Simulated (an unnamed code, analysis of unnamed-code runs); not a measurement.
# The substitutional impurity Se_Cl in Li2ZnCl4 (Fd-3m) at charge −1, part 2 of 2

One charge state (−1) of a substitutional impurity in Li2ZnCl4 (Fd-3m), run in a cell of 56 host atoms with 1 Cl taken out and 1 Se put in.

unnamed code; plane-wave PAW DFT, PBEsol; relaxation and single points of a defect supercell at fixed charge in a uniform background.

So far: Starting point; Relaxation, PBEsol.

## (3) Levels and charges at this geometry

Level of this step: plane-wave PAW DFT, PBEsol; single point of a charged defect supercell on the structure relaxed with PBEsol; PAW set soft_1 (unnamed code).

This run also reports how far each state near the gap is spread.

qm1.point/input.yaml

```yaml
crystal:
  checkpoint: "../qm1.relax_smeared.run"
  host: checkpoint
total_charge: -1
basis:
  ecutwfc: 420
  xc_grid: 2
hamiltonian:
  xc: pbesol
  pseudopotentials: { kind: paw, paw: { folder: soft_1 }, xc_functional: pbe }
kpoints:
  mp_grid: { grid: [1, 1, 1] }
scf:
  occupations: { method: fermi_dirac, width: 0.01 }
  max_iter: 100
output:
  forces: true
  eigenvalues: true
  charged_corrections:
    epsilon: 3.24
    static_epsilon: 8.04
    defect_position: [0.378372, 0.621628, 0.621628]
  eigenstates: { localisation: true }
  populations: true
  band_densities: [{ bands: [v1, v1] }, { bands: [c1, c1] }]
  write_density: true
  write_potential: true
  volumetric_format: npy
  elf: true
checkpoint:
  read: "../qm1.relax_smeared.run"
  write: "../qm1.point.run"
  compress: false
  write_wavefunctions: false
  write_every: 100000
```

Command:

```console
dft run input.yaml --threads 4 --pin off --max-ram 7536MiB --backend cpu --events-out ev --progress --plain --runs-dir out
```

Numbers of over 12 decimals in the logs are rounded to 6 here.

Log:

```text
[...]
crystal.checkpoint: the structure is that of <dir>, a `relax` run, at its step 5: its result, under pbesol at a charge of -1 e; 56 atoms read, 0 with a starting moment; crystal.structure_sha256 for this input is
[...]
Crystal: 56 atoms, lattice volume = 1071.315 Å³
Basis set: ecut = 420 eV, 20863 PW (Γ), exchange–correlation on 144×144×144 points (8 copies of the dense FFT grid, shifted against one another)
Bands: 245, of which v1, the nominal top of the filled ones, is band 189 counted from 1 (188 counted from 0)
Symmetry: 1 space group operations
[...]
k-points: 1
[...]
Stability of the state it starts from, as read at its close in the unpolarized treatment: not read negative (Ritz values of 1 − χ₀K, real part plus size of imaginary part, from 1.1 to 1.4, by its mixing steps under no symmetry)
[...]
SCF iter   1: F=—  HF=-67882.778320 eV  |F-HF|=—  |Δ(HF+E_count)|=         —  Δρ=1.85e-6  dr2=3.98e-8  ethr=3.33e-11  ⟨swp⟩=4.0  Hψ=601  notcnv=0
[...]
SCF iter   2: F=-67882.778320 eV  HF=-67882.778320 eV  |F-HF|=7.29e-9  |Δ(HF+E_count)|=   6.77e-9  Δρ=1.15e-6  dr2=1.68e-8  ethr=1.05e-11  ⟨swp⟩=9.0  Hψ=1432  notcnv=0
SCF 1 converged in 2 iterations: F = -67882.778320 eV  dr2 = 1.68e-8
[...]
SCF converged after 2 iterations
Free energy (F): -67882.778320 eV
[...]
Internal energy: -67882.778320 eV  (E = F + TS)
E sigma→0 (E₀):  -67882.778320 eV
Fermi energy:    5.371556 eV
[...]
--- Forces (eV/Å), atoms counted from 1 ---
  atom   1  Li     0.00089476     0.00092352    -0.00088331
  atom   2  Li    -0.00040338     0.00036731     0.00054133
  [... 3 atoms left out ...]
  atom   6  Li     0.00059569    -0.00153060     0.00084115
  [... 5 atoms left out ...]
  atom  12  Li    -0.00089244    -0.00081448    -0.00147622
  [... 9 atoms left out ...]
  atom  22  Zn     0.00341691    -0.00324703    -0.00338873
  [... 3 atoms left out ...]
  atom  26  Se    -0.00020586     0.00075283     0.00089782
  [... 6 atoms left out ...]
  atom  33  Cl     0.00102571     0.00024144     0.00035562
  [... 10 atoms left out ...]
  atom  44  Cl     0.00052114     0.00049088     0.00010560
  [... 3 atoms left out ...]
  atom  48  Cl     0.00097986    -0.00051180     0.00079017
  [... 2 atoms left out ...]
  atom  51  Cl    -0.00024695     0.00035484    -0.00043197
  [... 4 atoms left out ...]
  atom  56  Cl    -0.00061737    -0.00044947     0.00037628
  max |Σ_I F_I| component: 5.15e-5 eV/Å
--- Charged-cell corrections in eV (Makov–Payne, q = -1.000 e, ε = 3.240 of the electrons, 8.040 with the ions) ---
[...]
E_corr1          = +0.616182  (monopole, q²α_M/2εL)
  F Makov-Payne    = n/a  (the rows are of the electrons' constant alone; dft place-levels tells what screens the charge)
[...]
--- Band table (eV) ---
[...]
--- Löwdin populations: 56 sites ---
  site symbol       q [e]
     0     Li      2.3636
     1     Li      2.3536
  [... 3 atoms left out ...]
     5     Li      2.3636
  [... 5 atoms left out ...]
    11     Li      2.3636
  [... 9 atoms left out ...]
    21     Zn     10.6859
  [... 3 atoms left out ...]
    25     Se     17.1606
  [... 6 atoms left out ...]
    32     Cl      7.5991
  [... 10 atoms left out ...]
    43     Cl      7.5950
  [... 3 atoms left out ...]
    47     Cl      7.5950
  [... 2 atoms left out ...]
    50     Cl      7.5991
  [... 4 atoms left out ...]
    55     Cl      7.5991
  spilling = 0.006685 (of n_electrons = 378.000000)
--- Band densities, each state counted as filled ---
  window                                       electrons  max residual (eV)  cut levels
  bands: [v1, v1]                               2.000000             1.2e-9           1
  bands: [c1, c1]                               2.000000             2.4e-5           0
```

Wall time 11 s (4 threads of Arm Neoverse N1, shared host); peak memory 1.1 GiB.

States next to the filling edge at the first k-point, on the run's own zero (eigenstates.tsv). The participation number counts the atoms that a state is spread over, of 56; bands count from 0.

| spin | band | energy (eV) | occupation | participation | largest share on | share |
| --- | --- | --- | --- | --- | --- | --- |
| both | 183 | 2.120 | 2.00 | 34.6 | Cl41 | 0.04 |
| both | 184 | 2.179 | 2.00 | 28.3 | Cl56 | 0.07 |
| both | 185 | 2.180 | 2.00 | 28.3 | Cl37 | 0.07 |
| both | 186 | 3.265 | 2.00 | 4.4 | Se26 | 0.42 |
| both | 187 | 4.340 | 2.00 | 2.3 | Se26 | 0.65 |
| both | 188 | 4.340 | 2.00 | 2.3 | Se26 | 0.65 |
| both | 189 | 6.396 | 0.00 | 21.9 | Zn17 | 0.10 |
| both | 190 | 6.595 | 0.00 | 21.1 | Zn21 | 0.10 |
| both | 191 | 8.086 | 0.00 | 8.5 | Zn20 | 0.21 |
| both | 192 | 8.087 | 0.00 | 8.5 | Zn18 | 0.28 |
| both | 193 | 8.155 | 0.00 | 7.4 | Zn17 | 0.32 |

Under PBEsol at the zone centre alone, the highest filled state is spread over 2 of 56 atoms, and the lowest empty one, 2.06 eV above it, is spread over 22 of 56 atoms.

Löwdin populations of the atoms near the centre, and their excess over far atoms of the same element, which can also hold differences between inequivalent host sites (the log counts sites from 0):

| atom | distance from the centre (Å) | electrons | excess |
| --- | --- | --- | --- |
| Se26 | 0.12 | 17.161 | - |
| Zn22 | 2.14 | 10.686 | 0.076 |
| Li12 | 2.49 | 2.364 | 0.010 |
| Li1 | 2.50 | 2.364 | 0.010 |
| Li6 | 2.50 | 2.364 | 0.010 |
| Cl51 | 3.58 | 7.599 | -0.004 |
| Cl56 | 3.59 | 7.599 | -0.004 |
| Cl33 | 3.59 | 7.599 | -0.004 |

Smooth density of the highest filled band in the ac plane at fractional y = 0.622, through the centre, with atoms of Li and Se and Cl within 0.45 Å of it.

Ten even steps from '_' (-0.03 Å⁻³) to '@' (0.22 Å⁻³), each cell a mean:
```
..........................................................
..........................................................
..........................................................
..........................................................
..........................................................
....................::::::::..............................
..................::--==++==::::..........................
................::--==**@@%%++::..........................
..............::==++::__**@@**--::........................
..............::++%%==__==**==::..........................
..............::++%%@@##++==--::..........................
..............::--++****==::..............................
..................::----::................................
..........................................................
..........................................................
..........................................................
..........................................................
..........................................................
..........................................................
..........................................................
..........................................................
..........................................................
..........................................................
..........................................................
```
Columns run along a (10.2 Å), rows up along c (10.2 Å). Atoms in or near the plane, at fractional coordinates: Li at (0.37, 0.38), Li at (0.88, 0.87), Li at (0.12, 0.12), Li at (0.62, 0.63), Se at (0.38, 0.61), Cl at (0.88, 0.12), Cl at (0.37, 0.13), Cl at (0.87, 0.63), Cl at (0.12, 0.37), Cl at (0.63, 0.88), Cl at (0.12, 0.88), Cl at (0.63, 0.37).

Smooth density of the lowest empty band in the ac plane at fractional y = 0.622, through the centre, with atoms of Li and Se and Cl within 0.45 Å of it.

Ten steps, logarithmic in the rise over the least value, from '0' (-0.04 × 1e-2 Å⁻³) to '9' (1.72 × 1e-2 Å⁻³), each cell a mean:
```
33222222334678886466432333333
32234322345677755899733333333
22345432344566548998634445532
23455423334444348985456654432
22333323333333235654677765433
22222333322222222335677765332
23333333233332223346777653443
23444332355543222345666536874
35554332455133223554554468995
67665432354032232343433699984
88765332333323333333333588756
88753322222233333333322333478
87545432222233333322223335688
64799742333323333234323345677
37999743435533332346533445665
37986445554433323566533444543
35763566665433323455333444433
23335677765433222232334433332
23346777764343233333443333322
33345666644786334444433356532
33354555457997345554432466532
33354343489996566654332454323
33333332478865787654332333233
33322222234467887643222222333
```
Columns run along a (10.2 Å), rows up along c (10.2 Å). Atoms in or near the plane, at fractional coordinates: Li at (0.37, 0.38), Li at (0.88, 0.87), Li at (0.12, 0.12), Li at (0.62, 0.63), Se at (0.38, 0.61), Cl at (0.88, 0.12), Cl at (0.37, 0.13), Cl at (0.87, 0.63), Cl at (0.12, 0.37), Cl at (0.63, 0.88), Cl at (0.12, 0.88), Cl at (0.63, 0.37).

Valence density in the ac plane at fractional y = 0.622, through the centre, with atoms of Li and Se and Cl within 0.45 Å of it. It is the smooth field of the valence electrons, not physical close to the nuclei.

Ten steps, logarithmic in the rise over the least value, from '_' (0 e/Å³) to '@' (29 e/Å³), each cell a mean:
```
__..::::::..__________________....::::::..________________
..::--====--..________________..::--------..____..--::____
..--==------::________________..----------::____==**++..__
..------==--..________________..--==--==--::____--++==..__
__..::----::..__________________..------::..______..______
______....________________________......__________________
________________......::....__________________..::::::..__
______________....::====--::..____::--..____..::--==----..
______________..::--%%@@##--::....++**==____..--==------::
________________::--%%@@##--::....==++::____..--==------..
________________..::==++--::..________________..------::..
__________________..::::....____________________........__
__....::....__________..________..::::::..________________
..::------::..______----..____..::--==--::..______________
..----------::..__::****--____::------==--..______________
..--==------::..__..++++::____::--==--==--..______________
__::------::..________________..::------::..______________
____..::....______________________........________________
________________....::::....__________________....::::..__
______::::______::----==--::________________..::--------..
..__--****..__..::==----==::..______________..--==------::
____::++++..__..::--------::..______________..--==------::
______....______..::----::..__________________::------::..
______....________..........____________________........__
```
Columns run along a (10.2 Å), rows up along c (10.2 Å). Atoms in or near the plane, at fractional coordinates: Li at (0.37, 0.38), Li at (0.88, 0.87), Li at (0.12, 0.12), Li at (0.62, 0.63), Se at (0.38, 0.61), Cl at (0.88, 0.12), Cl at (0.37, 0.13), Cl at (0.87, 0.63), Cl at (0.12, 0.37), Cl at (0.63, 0.88), Cl at (0.12, 0.88), Cl at (0.63, 0.37).

From the caveats of place-levels on the PBEsol run of this state at the zone centre alone, each cut to its opening words:

- charge −1: its only k-point is the zone centre, where a defect's energies can be off by tenths of an eV or more

## (4) What came out

| Quantity | Value |
| --- | --- |
| charge | −1 |
| total moment | none, the run has no spin polarisation |
| energy gained in the first finished relaxation of this state as set up | 0.57 eV, from the randomly displaced start |
| largest displacement from the ideal sites | 0.13 Å |
| neighbours of Se26 | Zn 2.26, Li 2.44, Li 2.44, Li 2.44, Cl 3.49, Cl 3.50, Cl 3.50 Å |
| correction by place-levels, image charge and alignment (PBEsol) | 0.16 eV |
| move of Se26 off its site | 0.11 Å |
| highest filled state at the first k-point | spread over 2 of 56 atoms |
| lowest empty state at the first k-point | 2.06 eV above it, spread over 22 of 56 atoms |

In words: At charge −1 the cell relaxes by 0.57 eV from its start (a figure that depends in part on that start) in its first finished relaxation; after the last one (PBEsol) atoms stand up to 0.13 Å from the ideal sites; at the first k-point the highest filled state is spread over 2 of 56 atoms and the lowest empty one lies 2.06 eV above it. place-levels (PBEsol) holds charge −1 at 0 μB, and puts (0/−1) at 2.10 eV above the valence top, with a gap of 4.19 eV. The energy fell by 0.569 eV from the randomly displaced start; against the sites as typed, Zn22 ends farthest off, by 0.13 Å, once the mean shift is taken out. Against a neutral run at the same places, place-levels reads the difference in charge as narrow (1.16 Å where it is widest against the cell, wide from 1.77 Å); the carrier so read can be that of either run. Keep in mind: sampling at the zone centre alone can move energies of charged and open-shell states by tenths of an eV or more in cells of this size; PBEsol makes the gap too small and tends to spread out bound carriers.

[Logs are printed without paths, hosts, clocks, repeated set-up lines and the standing remarks that a program may print on its own settings, such as how far it seeks lower states.]

[Hosts, paths, dates, database ids (printed as entryN), source tags and the programs' standing remarks are cut or masked in the printed files.]

[A defect's name tells the site on which it was built; relaxed atoms can leave that site.]

[For some hosts the program warned that the k-mesh of the response run may be too coarse for force constants and the static dielectric constant; such warnings are not shown here.]
